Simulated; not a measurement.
# Optical response of CsNiI3, part 2 of 2

Aim: the dielectric function of CsNiI3, and the optical constants that follow from it.

DFT, PBE, plane-wave PAW, default files, scalar-relativistic, independent-particle optical response without local fields.

So far. Step 2 (Ground state and bands): There is a gap, 0.33 eV on the path, so no carriers' term is needed. The cell is left with a pressure of 1.1 GPa and forces up to 0.08 eV/Å, as it stands unrelaxed at this level.

In doubt: warnings of the run leave room for a lower electronic state, so energies may not be the lowest and differences between runs may mislead.

## 3. Spectrum

The spectrum is a sum over vertical transitions between filled and empty bands at the fixed density, so many empty bands are needed.

This step: DFT, PBE, plane-wave PAW, default files, scalar-relativistic, independent-particle optical response without local fields.

The input, input.yaml:

```yaml
crystal:
  lattice:
    - [7.9469, 0.0, 0.0]
    - [-3.97345, 6.8822172813, 0.0]
    - [0.0, 0.0, 6.6575]
  atoms:
    - { symbol: Cs, position: [0.6666666667, 0.3333333333, 0.25] }
    - { symbol: Cs, position: [0.3333333333, 0.6666666667, 0.75] }
    - { symbol: I, position: [0.3189499999, 0.159475, 0.75] }
    - { symbol: I, position: [0.159475, 0.840525, 0.25] }
    - { symbol: I, position: [0.840525, 0.6810500001, 0.75] }
    - { symbol: I, position: [0.6810500001, 0.840525, 0.25] }
    - { symbol: I, position: [0.840525, 0.159475, 0.75] }
    - { symbol: I, position: [0.159475, 0.3189499999, 0.25] }
    - { symbol: Ni, position: [0.0, 0.0, 0.5], spin: 1.0 }
    - { symbol: Ni, position: [0.0, 0.0, 0.0], spin: 1.0 }
magnetization:
  spin_polarized: true
kpoints:
  mp_grid: { grid: [4, 4, 4] }
scf:
  occupations: { method: gaussian, width: 0.02 }
hamiltonian:
  xc: pbe
  pseudopotentials: { kind: paw }
output:
  optics:
    e_range: [0, 14]
    de: 0.05
    sigma: 0.15
    nscf_kmesh: { grid: [3, 3, 3] }
    bands: { spectra_wanted_up_to: 14 }
```

The run is started by

```sh
$ dft run input.yaml --threads 4 --pin off --max-ram 8192MiB --backend cpu --events-out ev --progress --plain --runs-dir out
```

Numbers of over 12 decimals in the logs are rounded to 6 here.

Output:

```text
[...]
Crystal: 10 atoms, lattice volume = 364.114 Å³
Basis set: ecut = 420 eV, 7109 PW (Γ)
Bands: 95, of which v1, the nominal top of the filled ones, is band 78 counted from 1 (77 counted from 0)
Symmetry: 24 space group operations
[...]
k-points: 12 of 64
[...]
Starting moments: Σ|m| = 2 μB on 2 of 10 sites
[...]
SCF iter   1: F=—  HF=-68104.731423 eV  |F-HF|=—  |Δ(HF+E_count)|=         —  Δρ=6.80e-2 (↑3.79e-2 ↓6.80e-2)  dr2=3.64e1  dr2_m=8.43e-1  M=1.685 μB ∫|m|=1.689 μB  β_m=0.30  ethr=3.10e-3  ⟨swp⟩=7.2  Hψ=9279  notcnv=0  defer=61
[...]
SCF iter  21: F=-68105.146037 eV  HF=-68105.146037 eV  |F-HF|=2.91e-11  |Δ(HF+E_count)|=  2.91e-11  Δρ=1.15e-8 (↑7.21e-9 ↓1.15e-8)  dr2=7.73e-13  dr2_m=1.82e-13  M=4.000 μB ∫|m|=4.172 μB  ethr=1.00e-12  ⟨swp⟩=14.4  Hψ=11642  notcnv=0
SCF 1 converged in 21 iterations: F = -68105.146037 eV  dr2 = 7.73e-13
[...]
NSCF: frozen V_eff on 6 k-points
output.optics: what the bands over the 188 summed would add to eps1, eps2 and the energy-loss function is held between a lower and an upper bound (8 Lanczos steps). eps1, eps2 and their loss function (loss_summed_bands) are given on every row as the summed bands alone make them. Along an axis, on a row where the two bounds hold the loss function to about 1 % of the greater of itself and 0.5 % of |1/eps|, its cell (loss_completed) is given, with the completed eps1 and eps2 that it is formed of (a cell that is left empty reads nan in the table and null in the record). The two bounds hold it so along every axis on all 281 rows up to 14.000 eV. [rest of the remark cut]
SCF converged after 21 iterations
Magnetization: 4.0000 μB (80.0000 up, 76.0000 down)
Absolute magnetization: 4.1719 μB (∫|ρ↑−ρ↓|, with the PAW one-centre terms)
[...]
Per-site moments (μB) at R_I (Å): [(0.00951168, 1.639557), (0.00951168, 1.639557), (0.142367, 1.136326), (0.142367, 1.136326), (0.142367, 1.136326), (0.142367, 1.136326), (0.142367, 1.136326), (0.142367, 1.136326), (1.284107, 1.136326), (1.284107, 1.136326)]
Free energy (F): -68105.146037 eV
[...]
Internal energy: -68105.146037 eV  (E = F + TS)
E sigma→0 (E₀):  -68105.146037 eV
Fermi energy:    6.709549 eV
[...]
--- Band table (eV; the first three rows and the last of 24) ---
  k-point 0 ↑: bands = [... 74 lower, 5.5683, 5.7893, 5.7893, 5.9260, 6.5407, 6.5407, 9.1695, 9.5802, ... 13 higher]
  k-point 1 ↑: bands = [... 74 lower, 5.6234, 5.7700, 5.9086, 5.9086, 6.3985, 6.3985, 8.8974, 9.9082, ... 13 higher]
  k-point 2 ↑: bands = [... 74 lower, 5.4547, 5.4547, 6.1126, 6.1126, 6.1126, 6.1126, 9.2694, 9.2694, ... 13 higher]
  k-point 11 ↓: bands = [... 74 lower, 5.7806, 5.7806, 7.0005, 7.0005, 7.1871, 7.1871, 10.3143, 10.3143, ... 13 higher]
```

Wall time 29 min (4 threads of Intel Xeon at 2.50GHz (Skylake/Cascade Lake), shared host); peak memory 2.9 GiB; 41 min of CPU time.

Read-outs, printed or worked out from the files:

| Property | Result |
| --- | --- |
| magnetization | 4 μB |
| absolute magnetization | 4.172 μB |
| electronic dielectric constant ε∞, mean over x, y and z (by symmetry where fewer were run) | 6.387 |
| absorption onset, first axis (α over 10⁴ cm⁻¹, or the direct gap if that lies higher) | 0.9848 eV |
| main peak of Im epsilon, first axis | 6.890 eV |
| photocurrent from vertical transitions in a film 500 nm thick on a perfect mirror (two passes), AM1.5G, no front reflection, all carriers collected | 49.63 mA/cm² |
| least direct gap on the mesh | 0.8913 eV |
| bands summed | 188 |
| spectra valid up to | 19.53 eV |
| program's estimate of the k-sum error in Im epsilon | 0.08 % |
| electrons in the f-sum | 79.44 |

The Im ε has structure finer than the step of the table below, so its rows give means over 0.5 eV, whole bins alone (the curve runs from 0 to 14 eV). Peaks (eV: height): E ∥ x or y 1.25: 4.39, 6.90: 7.50, 13.30: 2.31; E ∥ z 1.80: 5.32, 5.45: 6.87, 6.45: 9.64, 8.35: 4.85, 12.65: 2.82.

Im ε against photon energy; means over each step:

| photon energy (eV) | E ∥ x or y | E ∥ z |
| --- | --- | --- |
| 0.5 | 9.3e-5 | 2.1e-5 |
| 1.0 | 1.48 | 0.417 |
| 1.5 | 2.87 | 3.51 |
| 2.0 | 2.04 | 3.88 |
| 2.5 | 1.22 | 1.99 |
| 3.0 | 1.59 | 1.86 |
| 3.5 | 2.06 | 2.02 |
| 4.0 | 1.76 | 1.81 |
| 4.5 | 2.26 | 1.83 |
| 5.0 | 4.05 | 4.56 |
| 5.5 | 4.97 | 6.43 |
| 6.0 | 6.55 | 6.42 |
| 6.5 | 6.79 | 8.76 |
| 7.0 | 7.07 | 4.20 |
| 7.5 | 5.17 | 4.06 |
| 8.0 | 4.48 | 4.46 |
| 8.5 | 4.36 | 4.63 |
| 9.0 | 4.10 | 4.24 |
| 9.5 | 3.33 | 3.42 |
| 10.0 | 2.64 | 2.70 |
| 10.5 | 2.19 | 1.99 |
| 11.0 | 1.70 | 1.69 |
| 11.5 | 1.34 | 1.37 |
| 12.0 | 1.26 | 1.45 |
| 12.5 | 1.92 | 2.33 |
| 13.0 | 2.19 | 2.17 |
| 13.5 | 2.17 | 2.12 |

The Re ε by photon energy:

| photon energy (eV) | E ∥ x or y | E ∥ z |
| --- | --- | --- |
| 0.0 | 6.30 | 6.56 |
| 0.5 | 6.55 | 6.76 |
| 1.0 | 8.66 | 7.95 |
| 1.5 | 5.09 | 8.12 |
| 2.0 | 4.79 | 3.80 |
| 2.5 | 4.95 | 4.49 |
| 3.0 | 5.49 | 5.15 |
| 3.5 | 5.07 | 4.71 |
| 4.0 | 5.49 | 5.30 |
| 4.5 | 6.32 | 6.84 |
| 5.0 | 7.02 | 7.64 |
| 5.5 | 5.70 | 4.96 |
| 6.0 | 4.64 | 5.15 |
| 6.5 | 3.50 | 0.975 |
| 7.0 | 1.08 | -0.192 |
| 7.5 | -0.00285 | 1.25 |
| 8.0 | 0.294 | 1.14 |
| 8.5 | 0.214 | 0.224 |
| 9.0 | -0.243 | -0.322 |
| 9.5 | -1.01 | -0.930 |
| 10.0 | -0.664 | -0.884 |
| 10.5 | -0.719 | -0.775 |
| 11.0 | -0.493 | -0.344 |
| 11.5 | -0.150 | 0.0310 |
| 12.0 | 0.477 | 0.657 |
| 12.5 | 0.884 | 1.07 |
| 13.0 | 0.281 | -0.117 |
| 13.5 | -0.129 | -0.135 |
| 14.0 | -0.456 | -0.495 |

Values under 1 per cm are given as 1. The absorption coefficient by photon energy:

| photon energy (eV) | E ∥ x or y (1/cm) | E ∥ z (1/cm) |
| --- | --- | --- |
| 0.0 | 1 | 1 |
| 0.5 | 1 | 1 |
| 1.0 | 12222 | 2420 |
| 1.5 | 82028 | 95153 |
| 2.0 | 1.0e5 | 1.8e5 |
| 2.5 | 60357 | 1.2e5 |
| 3.0 | 98514 | 1.2e5 |
| 3.5 | 1.7e5 | 1.6e5 |
| 4.0 | 1.5e5 | 1.6e5 |
| 4.5 | 2.0e5 | 1.4e5 |
| 5.0 | 3.8e5 | 4.1e5 |
| 5.5 | 5.2e5 | 7.3e5 |
| 6.0 | 8.2e5 | 7.1e5 |
| 6.5 | 9.4e5 | 1.4e6 |
| 7.0 | 1.3e6 | 1.0e6 |
| 7.5 | 1.2e6 | 9.3e5 |
| 8.0 | 1.2e6 | 1.1e6 |
| 8.5 | 1.3e6 | 1.3e6 |
| 9.0 | 1.3e6 | 1.4e6 |
| 9.5 | 1.4e6 | 1.4e6 |
| 10.0 | 1.3e6 | 1.4e6 |
| 10.5 | 1.3e6 | 1.3e6 |
| 11.0 | 1.2e6 | 1.1e6 |
| 11.5 | 1.0e6 | 9.4e5 |
| 12.0 | 7.8e5 | 8.2e5 |
| 12.5 | 1.0e6 | 1.1e6 |
| 13.0 | 1.3e6 | 1.4e6 |
| 13.5 | 1.5e6 | 1.5e6 |
| 14.0 | 1.5e6 | 1.5e6 |

Refractive index n and extinction k against photon energy:

| photon energy (eV) | n, E ∥ x or y | k, E ∥ x or y | n, E ∥ z | k, E ∥ z |
| --- | --- | --- | --- | --- |
| 0.0 | 2.51 | 0 | 2.56 | 0 |
| 0.5 | 2.56 | 0 | 2.60 | 0 |
| 1.0 | 2.94 | 0.121 | 2.82 | 0.0239 |
| 1.5 | 2.32 | 0.540 | 2.92 | 0.626 |
| 2.0 | 2.24 | 0.501 | 2.15 | 0.902 |
| 2.5 | 2.24 | 0.238 | 2.17 | 0.455 |
| 3.0 | 2.37 | 0.324 | 2.30 | 0.399 |
| 3.5 | 2.30 | 0.469 | 2.22 | 0.451 |
| 4.0 | 2.37 | 0.379 | 2.34 | 0.392 |
| 4.5 | 2.55 | 0.438 | 2.63 | 0.307 |
| 5.0 | 2.75 | 0.755 | 2.88 | 0.805 |
| 5.5 | 2.57 | 0.940 | 2.59 | 1.31 |
| 6.0 | 2.54 | 1.35 | 2.55 | 1.17 |
| 6.5 | 2.36 | 1.43 | 2.29 | 2.07 |
| 7.0 | 2.06 | 1.78 | 1.34 | 1.41 |
| 7.5 | 1.59 | 1.59 | 1.66 | 1.23 |
| 8.0 | 1.55 | 1.46 | 1.69 | 1.31 |
| 8.5 | 1.52 | 1.45 | 1.57 | 1.49 |
| 9.0 | 1.39 | 1.47 | 1.41 | 1.52 |
| 9.5 | 1.10 | 1.50 | 1.14 | 1.50 |
| 10.0 | 1.02 | 1.30 | 0.994 | 1.37 |
| 10.5 | 0.884 | 1.22 | 0.813 | 1.20 |
| 11.0 | 0.797 | 1.06 | 0.838 | 1.02 |
| 11.5 | 0.772 | 0.864 | 0.827 | 0.808 |
| 12.0 | 0.943 | 0.643 | 1.05 | 0.674 |
| 12.5 | 1.23 | 0.788 | 1.36 | 0.886 |
| 13.0 | 1.10 | 0.959 | 0.986 | 1.04 |
| 13.5 | 1.00 | 1.06 | 1.00 | 1.07 |
| 14.0 | 0.853 | 1.09 | 0.807 | 1.07 |

Table of loss function −Im 1/ε at q → 0 by energy loss; read off at these points:

| energy loss (eV) | E ∥ x or y | E ∥ z |
| --- | --- | --- |
| 0.50 | 0 | 0 |
| 1.00 | 0.00942 | 0.00213 |
| 1.50 | 0.0778 | 0.0461 |
| 2.00 | 0.0804 | 0.132 |
| 2.50 | 0.0416 | 0.0819 |
| 3.00 | 0.0472 | 0.0614 |
| 3.50 | 0.0710 | 0.0763 |
| 4.00 | 0.0539 | 0.0581 |
| 4.50 | 0.0497 | 0.0327 |
| 5.00 | 0.0625 | 0.0580 |
| 5.50 | 0.0866 | 0.0960 |
| 6.00 | 0.0999 | 0.0961 |
| 6.50 | 0.117 | 0.104 |
| 7.00 | 0.134 | 0.265 |
| 7.50 | 0.197 | 0.224 |
| 8.00 | 0.220 | 0.211 |
| 8.50 | 0.225 | 0.214 |
| 9.00 | 0.244 | 0.233 |
| 9.50 | 0.277 | 0.272 |
| 10.00 | 0.356 | 0.333 |
| 10.50 | 0.416 | 0.443 |
| 11.00 | 0.545 | 0.561 |
| 11.50 | 0.740 | 0.748 |
| 11.75 | 0.814 | 0.717 |
| 12.00 | 0.715 | 0.580 |
| 12.50 | 0.428 | 0.346 |
| 13.00 | 0.467 | 0.485 |
| 13.50 | 0.469 | 0.467 |
| 14.00 | 0.508 | 0.535 |

At chosen wavelengths:

| wavelength (nm) | n xy | k xy | R (%) xy | 1/α xy | n z | k z | R (%) z | 1/α z |
| --- | --- | --- | --- | --- | --- | --- | --- | --- |
| 1550 | 2.68 | 0.001 | 20.9 | 100 µm | 2.68 | 0.000 | 20.9 | 592 µm |
| 800 | 2.32 | 0.520 | 17.9 | 122 nm | 2.88 | 0.670 | 25.7 | 95 nm |
| 633 | 2.27 | 0.491 | 17.0 | 103 nm | 2.22 | 0.964 | 21.4 | 52 nm |
| 450 | 2.34 | 0.299 | 16.7 | 120 nm | 2.19 | 0.385 | 15.2 | 93 nm |
| 405 | 2.38 | 0.334 | 17.5 | 97 nm | 2.31 | 0.416 | 17.0 | 77 nm |
| 308 | 2.38 | 0.375 | 17.6 | 65 nm | 2.34 | 0.392 | 17.2 | 62 nm |
| 193 | 2.37 | 1.399 | 28.8 | 11 nm | 2.46 | 1.956 | 37.7 | 7.9 nm |

Rows near the edge hang on the gap, which this functional as a rule makes too small, and phonon-assisted absorption is left out.

A polished face would reflect 15 % of daylight and look grey (CIE x = 0.320, y = 0.317 under D65).

The f-sum over the summed bands holds 79.4 of the cell's 156 electrons outside the frozen cores. Up to 14 eV the strength has a mean oscillator energy of 6.2 eV, close to the main peak.

## 4. What came out

```
gap on the path                                                                                                                                     : 0.325 eV
electronic dielectric constant ε∞, mean over x, y and z (by symmetry where fewer were run) (independent particles)                                  : 6.39
absorption onset, first axis (α over 10⁴ cm⁻¹, or the direct gap if that lies higher)                                                               : 0.985 eV
main peak of Im epsilon, first axis                                                                                                                 : 6.89 eV
photocurrent from vertical transitions in a film 500 nm thick on a perfect mirror (two passes), AM1.5G, no front reflection, all carriers collected : 49.6 mA/cm²
```

What this shows: At this level (PBE, independent particles) CsNiI3 has a mean ε∞ = 6.39 and n = 2.68 at 1550 nm (E ∥ x); absorption sets in near 1.0 eV, and Im ε peaks at 6.9 eV (E ∥ x). The absorption coefficient passes 10⁴ cm⁻¹ at 0.98 eV, in the infrared, so it absorbs across the visible. Distinct maxima of Im ε, read by a parabola through the highest points, lie at 1.25 eV (4.4), 5.98 eV (6.9), 6.89 eV (7.5) and 13.30 eV (2.3) for E ∥ x or y. The static values by axis are 6.30 (xy), 6.56 (z). The f-sum over the summed bands holds 79.4 of the cell's 156 electrons outside the frozen cores. Up to 14 eV the strength has a mean oscillator energy of 6.2 eV, close to the main peak. A polished face would reflect 15 % of daylight and look grey (CIE x = 0.320, y = 0.317 under D65). Excitons and phonon-assisted transitions are missing, and so are local fields; PBE gaps are as a rule too small, which pulls the onset down and ε∞ up. In the base run ε includes the program's bounded estimate of what the bands above those summed add. Spin-orbit coupling is left out although heavy atoms are present. The magnetic state comes from one start and need not be the lowest.

[Logs are printed without paths, hosts, clocks, repeated set-up lines and the standing remarks that a program may print on its own settings, such as how far it seeks lower states.]

[Hosts, paths, dates, database ids (printed as entryN), source tags and the programs' standing remarks are cut or masked in the printed files.]
